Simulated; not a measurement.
# AlN: convergence and level of theory in optics

Aim: to see which settings the spectrum of AlN depends on, and what each costs. The cell comes from an older database entry, whose edges can differ from later determinations, mostly by under a per cent.

Method: DFT, PBE, plane-wave PAW, default files, scalar-relativistic, independent-particle optical response without local fields.

The database entry behind the starting cell differs from later determinations by our own check (inner coordinate u about 0.002 short), so it need not match the best structure at ambient conditions.

**1. The structure**

Symmetry: P6_3mc, No. 186, hexagonal system. Conventional cell: a = 3.113 Å, b = 3.113 Å, c = 4.981 Å, α = 90.00°, β = 90.00°, γ = 120.00°. Nearest to Al lie 4 N at 1.89 Å. Nearest to N lie 4 Al at 1.89 Å. Farther neighbours and most contacts between anions are not listed.

**2. Spectrum**

With the density converged, the vertical transitions are summed over the zone.

Input file input.yaml:

```yaml
crystal:
  lattice:
    - [3.113, 0.0, 0.0]
    - [-1.5565, 2.695937082, 0.0]
    - [0.0, 0.0, 4.981]
  atoms:
    - { symbol: Al, position: [0.6666666667, 0.3333333333, 0.5] }
    - { symbol: Al, position: [0.3333333333, 0.6666666667, 0.0] }
    - { symbol: "N", position: [0.6666666667, 0.3333333333, 0.88] }
    - { symbol: "N", position: [0.3333333333, 0.6666666667, 0.38] }
kpoints:
  mp_grid: { grid: [8, 8, 5] }
scf:
  occupations: { method: fixed }
hamiltonian:
  xc: pbe
  pseudopotentials: { kind: paw }
output:
  optics:
    e_range: [0, 20]
    de: 0.05
    sigma: 0.1
    nscf_kmesh: { grid: [12, 12, 6] }
    bands: { spectra_wanted_up_to: 20 }
```

Command:

```sh
dft run input.yaml --threads 4 --pin off --max-ram 8192MiB --backend cpu --events-out ev --progress --plain --runs-dir out
```

Numbers of over 12 decimals in the logs are rounded to 6 here.

What it wrote:

```text
[...]
Crystal: 4 atoms, lattice volume = 41.803 Å³
Basis set: ecut = 420 eV, 809 PW (Γ)
Bands: 12, of which v1, the nominal top of the filled ones, is band 8 counted from 1 (7 counted from 0)
[...]
Space group: P63mc (ITA 186), of the structure as read, at distance tolerance 3.5e-5 Å
k-points: 30 of 320 (time reversal used)
[...]
preconditioner: auto → none  [insulator: Δε(μ)=4.209 eV  Ē_g=13.125 eV  n_scr=2 (ndim 8)  ℏωp=23.0 eV  f_vac=0.000  ε∞_Penn≈4.1]
[...]
SCF 1 converged in 7 iterations: F = -1848.497750 eV  dr2 = 7.34e-13
[...]
SCF converged after 7 iterations
Free energy (F): -1848.497750 eV
[...]
Fermi energy:    7.119498 eV
[...]
(head of the table of spectra)
# eps_inf(xx yy zz) = 4.589924 4.589924 4.772331
# eps_inf_bands = all
# eps_inf_summed_bands(xx yy zz) = 4.553137 4.553137 4.735980
# eps_inf_completed(xx yy zz) = 4.589924 4.589924 4.772331
# k_sum = mesh_cells
# eps2_relative_error = 0.0012
# eps_inf_relative_error = 0.0038
# f_sum_n_eff(xx yy zz) = 12.415622 12.415622 12.407312 of n_electrons = 16.000000
# f_sum_n_eff_momentum_only(xx yy zz) = 13.208674 13.208674 13.223000
# n_bands = 31
# n_bands_set_by = photon_energy
# valid_up_to_ev = 30.295759
# evaluated_top_ev = 48.550000
# all_electron_strengths = true
# band_completion = completed
# lanczos_steps = 8
# wanted_up_to_ev = 20.000000
# change_inside_cells = 0.0012 (estimated)
```

The job ended after 14 s (4 threads of Arm Neoverse V1, shared host; peak memory 0.68 GiB; 53 s of CPU time).

This step gave:

* electronic dielectric constant ε∞, mean over x, y and z (by symmetry where fewer were run): 4.651
* absorption onset, first axis (α over 10⁴ cm⁻¹, or the direct gap if that lies higher): 4.380 eV
* main peak of Im epsilon, first axis: 7.959 eV
* least direct gap on the mesh: 4.213 eV
* bands summed: 31
* spectra valid up to: 30.30 eV
* program's estimate of the k-sum error in Im epsilon: 0.12 %
* electrons in the f-sum: 12.42

The Im ε has structure finer than the step of the table below, so its rows give means over 1 eV, whole bins alone (the curve runs from 0 to 20 eV). Peaks (eV: height): E ∥ x or y 8.0: 10.0, 10.8: 7.49, 11.8: 6.00; E ∥ z 6.7: 10.2, 7.5: 10.1, 9.9: 7.65, 10.6: 6.32, 11.8: 7.90.

Im ε against photon energy; means over each step:

| photon energy (eV) | E ∥ x or y | E ∥ z |
| --- | --- | --- |
| 3 | 0 | 0 |
| 4 | 0.0333 | 0.113 |
| 5 | 0.776 | 0.884 |
| 6 | 2.27 | 3.82 |
| 7 | 6.69 | 9.44 |
| 8 | 8.57 | 5.68 |
| 9 | 5.43 | 4.34 |
| 10 | 4.38 | 6.13 |
| 11 | 5.48 | 4.54 |
| 12 | 5.56 | 6.02 |
| 13 | 4.58 | 4.11 |
| 14 | 2.94 | 2.48 |
| 15 | 1.79 | 1.95 |
| 16 | 1.20 | 1.20 |
| 17 | 0.890 | 0.886 |
| 18 | 0.476 | 0.460 |
| 19 | 0.411 | 0.422 |

**3. Static response with local fields, r2SCAN**

Perturbation theory gives the static response with local fields and the functional's kernel, and it needs no empty bands.

This step: DFT, r2SCAN, plane-wave PAW, default files, scalar-relativistic, static field response by perturbation theory with local fields.

Changes to input.yaml since step 2:

```diff
@@ -15,10 +15,4 @@
 hamiltonian:
-  xc: pbe
+  xc: r2scan
   pseudopotentials: { kind: paw }
-output:
-  optics:
-    e_range: [0, 20]
-    de: 0.05
-    sigma: 0.1
-    nscf_kmesh: { grid: [12, 12, 6] }
-    bands: { spectra_wanted_up_to: 20 }
+dielectric: {}
```

What it wrote:

```text
[...]
Crystal: 4 atoms, lattice volume = 41.803 Å³
Basis set: ecut = 500 eV, 1087 PW (Γ), exchange–correlation on 96×96×160 points (64 copies of the dense FFT grid, shifted against one another)
Bands: 12, of which v1, the nominal top of the filled ones, is band 8 counted from 1 (7 counted from 0)
[...]
k-points: 93 of 320 (irreducible under 2 space group operations, time reversal used)
[...]
SCF 1 converged in 9 iterations: F = -1856.968577 eV  dr2 = 3.74e-12
[...]
DFPT response loops at Γ: preconditioner auto → none (the input reference at scf.mixing.eps_inf says where Resta's filter doesn't serve); β = 0.50; Broyden in place of MSR1
[...]
Bands: 9, of which v1, the nominal top of the filled ones, is band 8 counted from 1 (7 counted from 0)
k-points: 60 of 384 (irreducible under 4 space group operations, time reversal used)
[...]
SCF 1 converged in 2 iterations: F = -1856.964251 eV  dr2 = 9.23e-8
[...]
SCF converged after 9 iterations
Free energy (F): -1856.968577 eV
[...]
Fermi energy:    6.859082 eV
[...]
ε∞ (high-frequency dielectric tensor):
[...]
solved inside a basis spanned on kpoints, on 8×8×6 k-points, its susceptibility summed on 12×12×6: ε∞ is read to err by 1.2e-2, Z* by 1.1e-2 e (field_mesh: kpoints solves on kpoints); Z* is corrected for what the basis lacks
```

The job ended after 25 s (4 threads; peak memory 0.75 GiB; 95 s of CPU time).

Numbers from this step:

* electronic dielectric constant ε∞, mean over x, y and z (by symmetry where fewer were run): 4.207

ε∞ with local fields:

```
4.15 0.00 0.00
0.00 4.15 0.00
0.00 0.00 4.32
```

Diagonal elements. Born, by row:

| atom | Z*xx (e) | Z*yy (e) | Z*zz (e) |
| --- | --- | --- | --- |
| Al1 | 2.529 | 2.529 | 2.677 |
| Al2 | 2.529 | 2.529 | 2.677 |
| N3 | -2.529 | -2.529 | -2.677 |
| N4 | -2.529 | -2.529 | -2.677 |

The principal values of the ε∞ with local fields are 4.15, 4.15 and 4.32.

**4. Norm-conserving files**

The geometry of step 2 again, with the potentials and the cutoff changed.

Another family of potentials for the same physics.

This step: DFT, PBE, plane waves, norm-conserving files, scalar-relativistic, independent-particle optical response without local fields.

Changes to input.yaml since step 3:

```diff
@@ -15,4 +15,10 @@
 hamiltonian:
-  xc: r2scan
-  pseudopotentials: { kind: paw }
-dielectric: {}
+  xc: pbe
+  pseudopotentials: { kind: nc }
+output:
+  optics:
+    e_range: [0, 20]
+    de: 0.05
+    sigma: 0.1
+    nscf_kmesh: { grid: [12, 12, 6] }
+    bands: { spectra_wanted_up_to: 20 }
```

The cutoff isn't typed and follows the default for these files.

What it wrote:

```text
[...]
Crystal: 4 atoms, lattice volume = 41.803 Å³
Basis set: ecut = 1240 eV, 4127 PW (Γ)
Bands: 12, of which v1, the nominal top of the filled ones, is band 8 counted from 1 (7 counted from 0)
[...]
k-points: 30 of 320 (time reversal used)
[...]
SCF 1 converged in 7 iterations: F = -929.125551 eV  dr2 = 4.66e-10
[...]
SCF converged after 7 iterations
Free energy (F): -929.125551 eV
[...]
Fermi energy:    7.098573 eV
[...]
(head of the table of spectra)
# eps_inf(xx yy zz) = 4.582027 4.582027 4.763004
# eps_inf_bands = all
# eps_inf_summed_bands(xx yy zz) = 4.547882 4.547882 4.729358
# eps_inf_completed(xx yy zz) = 4.582027 4.582027 4.763004
# k_sum = mesh_cells
# eps2_relative_error = 0.0003
# eps_inf_relative_error = 0.0038
# f_sum_n_eff(xx yy zz) = 12.303519 12.303519 12.303821 of n_electrons = 16.000000
# f_sum_n_eff_momentum_only(xx yy zz) = 14.067115 14.067115 14.082886
# n_bands = 31
# n_bands_set_by = photon_energy
# valid_up_to_ev = 30.283817
# evaluated_top_ev = 48.650000
# band_completion = completed
# lanczos_steps = 14
# wanted_up_to_ev = 20.000000
# change_inside_cells = 0.0012 (estimated)
```

It took 36 s on 4 threads; peak memory 0.95 GiB.

Read-outs, printed or worked out from the files:

| Item | Value |
| --- | --- |
| electronic dielectric constant ε∞, mean over x, y and z (by symmetry where fewer were run) | 4.642 |
| absorption onset, first axis (α over 10⁴ cm⁻¹, or the direct gap if that lies higher) | 4.382 eV |
| main peak of Im epsilon, first axis | 7.948 eV |
| least direct gap on the mesh | 4.214 eV |
| spectra valid up to | 30.28 eV |
| program's estimate of the k-sum error in Im epsilon | 0.03 % |
| electrons in the f-sum | 12.30 |

The Im ε, E ∥ x or y has structure finer than the step of the table below, so its rows give means over 0.5 eV, whole bins alone (the curve runs from 0 to 20 eV). Peaks (eV: height): base run 7.95: 10.0, 10.80: 7.49, 11.80: 6.00; norm-conserving files 7.95: 10.1, 10.80: 7.44, 11.75: 5.99.

The runs together, line E ∥ x or y. The Im ε, E ∥ x or y by photon energy; means over each step:

| photon energy (eV) | base run | norm-conserving files |
| --- | --- | --- |
| 4.0 | 4.3e-4 | 3.8e-4 |
| 4.5 | 0.326 | 0.323 |
| 5.0 | 0.800 | 0.796 |
| 5.5 | 1.04 | 1.04 |
| 6.0 | 2.08 | 2.10 |
| 6.5 | 4.51 | 4.53 |
| 7.0 | 6.73 | 6.76 |
| 7.5 | 8.52 | 8.59 |
| 8.0 | 9.20 | 9.23 |
| 8.5 | 6.40 | 6.36 |
| 9.0 | 5.77 | 5.77 |
| 9.5 | 4.04 | 4.02 |
| 10.0 | 4.55 | 4.57 |
| 10.5 | 5.29 | 5.28 |
| 11.0 | 5.90 | 5.83 |
| 11.5 | 4.85 | 4.86 |
| 12.0 | 5.52 | 5.53 |
| 12.5 | 5.41 | 5.40 |
| 13.0 | 4.70 | 4.64 |
| 13.5 | 3.52 | 3.47 |
| 14.0 | 2.95 | 2.91 |
| 14.5 | 2.43 | 2.40 |
| 15.0 | 1.74 | 1.72 |
| 15.5 | 1.39 | 1.37 |
| 16.0 | 1.19 | 1.17 |
| 16.5 | 1.03 | 1.02 |
| 17.0 | 0.945 | 0.938 |
| 17.5 | 0.612 | 0.613 |
| 18.0 | 0.460 | 0.455 |
| 18.5 | 0.440 | 0.435 |
| 19.0 | 0.411 | 0.407 |
| 19.5 | 0.371 | 0.369 |

ε∞ hardly moves (4.651 to 4.642), the least direct gap stays at 4.21 eV, the onset stays at 4.38 eV and the main peak hardly moves (7.959 to 7.948 eV), at 2.6 times the base run's time.

**5. Results**

```json
{
 "electronic dielectric constant ε∞, mean over x, y and z (by symmetry where fewer were run) (independent particles)": "4.65",
 "absorption onset, first axis (α over 10⁴ cm⁻¹, or the direct gap if that lies higher)": "4.38 eV",
 "main peak of Im epsilon, first axis": "7.96 eV",
 "electronic dielectric constant ε∞, mean over x, y and z (by symmetry where fewer were run) (static response with local fields, r2SCAN)": "4.21"
}
```

**Reading.** ε∞ changes by under 1 % in “norm-conserving files”. The absorption coefficient passes 10⁴ cm⁻¹ at 4.38 eV, in the ultraviolet, so the visible is passed. In the base spectrum excitons and phonon-assisted transitions are missing, and so are local fields; PBE gaps are as a rule too small, which pulls the onset down and ε∞ up. In the base run ε includes the program's bounded estimate of what the bands above those summed add.

[Logs are printed without paths, hosts, clocks, repeated set-up lines and the standing remarks that a program may print on its own settings, such as how far it seeks lower states.]

[Hosts, paths, dates, database ids (printed as entryN), source tags and the programs' standing remarks are cut or masked in the printed files.]
